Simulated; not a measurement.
**AgBr (Fm-3m): thermal expansion from first principles**

It takes space group Fm-3m (No. 225, cubic). The conventional cell has a = 5.584 Å, b = 5.584 Å, c = 5.584 Å, α = 90.00°, β = 90.00°, γ = 90.00°. Nearest to Ag lie 6 Br at 2.79 Å. Br has 6 Ag at 2.79 Å nearest. Farther neighbours and most contacts between anions are not listed.

```xyz
2
Lattice="0.0000 2.7919 2.7919 2.7919 0.0000 2.7919 2.7919 2.7919 0.0000" Properties=species:S:1:pos:R:3 pbc="T T T"
Ag    0.0000    0.0000    0.0000
Br    2.7919    2.7919    2.7919
```

- method: DFT LDA, scalar-relativistic, plane waves, PAW
- program: unnamed code
- settings of one run: cutoff 487.2 eV, 12×12×12 k-mesh, fixed occupations, highest temperature 500 K, menu sort converge, 4×4×4 q-mesh
- cost: 8 runs, 26 min in all on 8 threads of Intel Xeon 6975P-C (Granite Rapids), shared host (the runs of this entry)
- notes: The database entry behind the starting cell differs from later determinations by our own check (about 0.6 % short of the room-temperature cell). The program’s warnings: thermal expansion settings. Between 298.15 and 450 K the bulk modulus falls by 74 % and the Grüneisen parameter grows; in this range the quasi-harmonic approximation, which lacks anharmonicity at fixed volume, tends to overshoot.
- settings of these figures: LDA, 487.2 eV, k 12×12×12, q 4×4×4
- C_P at 298 K: 26.96 J/mol-atom/K
- entropy at 298 K: 51.95 J/mol-atom/K
- isothermal bulk modulus at 298 K: 43.64 GPa
- volume at 298 K: 22.34 Å³/atom

No expansion can be quoted for AgBr: by the log the coefficient moves by up to 1385 × 10⁻⁶/K with the way the phonon sums are taken, more than any value in its table, so a denser q-mesh is needed. At some temperatures (first at 25 K) the program's own estimate of the fit error is large against the linear coefficients, so those rows are unreliable.

[Logs are printed without paths, hosts, clocks, repeated set-up lines and the standing remarks that a program may print on its own settings, such as how far it seeks lower states.]

[Hosts, paths, dates, database ids (printed as entryN), source tags and the programs' standing remarks are cut or masked in the printed files.]

[A step with changed settings may run another functional than the one named; its input shows which.]
